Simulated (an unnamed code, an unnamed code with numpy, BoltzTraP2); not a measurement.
# CdTe: |S| of holes against n = N_ionised, fitted and tested on a withheld row

The database entry behind the starting cell differs from later determinations by our own check (an axis about 1.1 % short against later determinations), so it need not match the best structure at ambient conditions.

System: CdTe, 1 Cd and 1 Te in the cell, space group F-43m. Cell as run: a = 4.533, b = 4.533, c = 4.533 Å, angles 60.0, 60.0, 60.0°, 2 atoms. From the study “What limits the mobility in CdTe”.

Method: DFT LDA, scalar-relativistic, plane waves, PAW (unnamed code). Settings shared by all rows: cutoff 420 eV. The relaxation-time mobilities include in-scattering, computed again from the inputs after a first pass without it. The continuum model cannot tell whether a carrier traps itself on a few atoms, as holes do in many halides and oxides. Two models stand side by side: the polaron model dresses the carrier and counts polar modes alone, while the relaxation-time model keeps the bare mass and adds acoustic and impurity scattering, so their mobilities need not agree. Hellwarth's formula also reads low where kT is well under the phonon energy, by about 3kT/2ħω. These are closed-form models on parabolic, isotropic bands, good for trends.

Parabolic valleys; elastic rates added, polar scattering with in-scattering (Rode's ladder).

Results; the value marked ? is withheld:

```csv
n = N_ionised (cm⁻³),|S| of holes (μV/K)
1.000e15,?
1.000e16,928
1.000e17,734
1.000e18,550
1.000e19,363
1.000e20,170
```

Q: Choose a law, fit it, and give the withheld |S| of holes (n = N_ionised = 1.000e15 cm⁻³).

**Law.** For a non-degenerate semiconductor the Seebeck coefficient moves by (k/e) ln 10 = 198 μV/K for each decade of carriers, a straight line in log10 n. Only rows with |S| over 200 μV/K (a picked bound, near the onset of degeneracy) and past any maximum of |S| are used. In symbols, S = c0 + c1 log10 n, with |S| of holes in μV/K.

**Fit.** Least squares on 4 rows: the means are 17.5 for log10 n and 643.75 for the value; the sums about the means are Sxx = 5 and Sxy = -939.5. So c1 = Sxy/Sxx = -187.9 and c0 = 643.75 − c1 × 17.5 = 3932.

```csv
n = N_ionised (cm⁻³),log10 n,computed,fit,computed − fit
1.000e16,16,928,925.6,2.4
1.000e17,17,734,737.7,-3.7
1.000e18,18,550,549.8,0.2
1.000e19,19,363,361.9,1.1
```

The slope is -188 μV/K a decade, 95 % of the non-degenerate 198.

**Prediction.** At n = N_ionised = 1.000e15 cm⁻³, log10 n = 15, so the law predicts 1113.5 μV/K. The computed value is 1125 μV/K, 11.5 above the prediction (1.0 % of it). The row lies beyond the fitted rows, so this is an extrapolation. The miss is 5.1 times the rms residual of the fit, 2.3.

So the prediction fails: the law follows the fitted rows but not this one.

Wall times in the study that this comes from, which may hold more runs than are used here (LDA, CdTe, 2 atoms), all on 4 threads of Intel Xeon Platinum 8488C (Sapphire Rapids), shared host:

| program | run | k-mesh | cutoff | dense mesh | runs | wall time |
| --- | --- | --- | --- | --- | --- | --- |
| unnamed code | SCF | 6×6×6 | 420 eV | – | 2 | 0.54 to 1.4 s each |
| unnamed code | SCF | 8×8×8 | 420 eV | – | 1 | 0.98 s |
| unnamed code | SCF, dense-mesh levels and bands, from a saved state | 8×8×8 | 420 eV | 18×18×18 | 1 | 4.4 s |
| unnamed code | SCF and states at listed k-points, from a saved state | 8×8×8 | 420 eV | – | 1 | 2.5 s |
| BoltzTraP2 | BoltzTraP2 interpolation and integration | – | – | 18×18×18 | 1 | 4.7 s |
| unnamed code | SCF and states at listed k-points | 6×6×6 | 420 eV | – | 4 | 0.8 to 1.2 s each |
| unnamed code | relaxation of atoms and states at listed k-points | 6×6×6 | 420 eV | – | 2 | 3.4 s each |
| unnamed code | DFPT phonons | 8×8×8 | 420 eV | – | 1 | 20 s |

[Launcher and loader lines and one remark on files are left out of these logs.]

[Logs are printed without paths, hosts, clocks, repeated set-up lines and the standing remarks that a program may print on its own settings, such as how far it seeks lower states.]

[Hosts, paths, dates, database ids (printed as entryN), source tags and the programs' standing remarks are cut or masked in the printed files.]
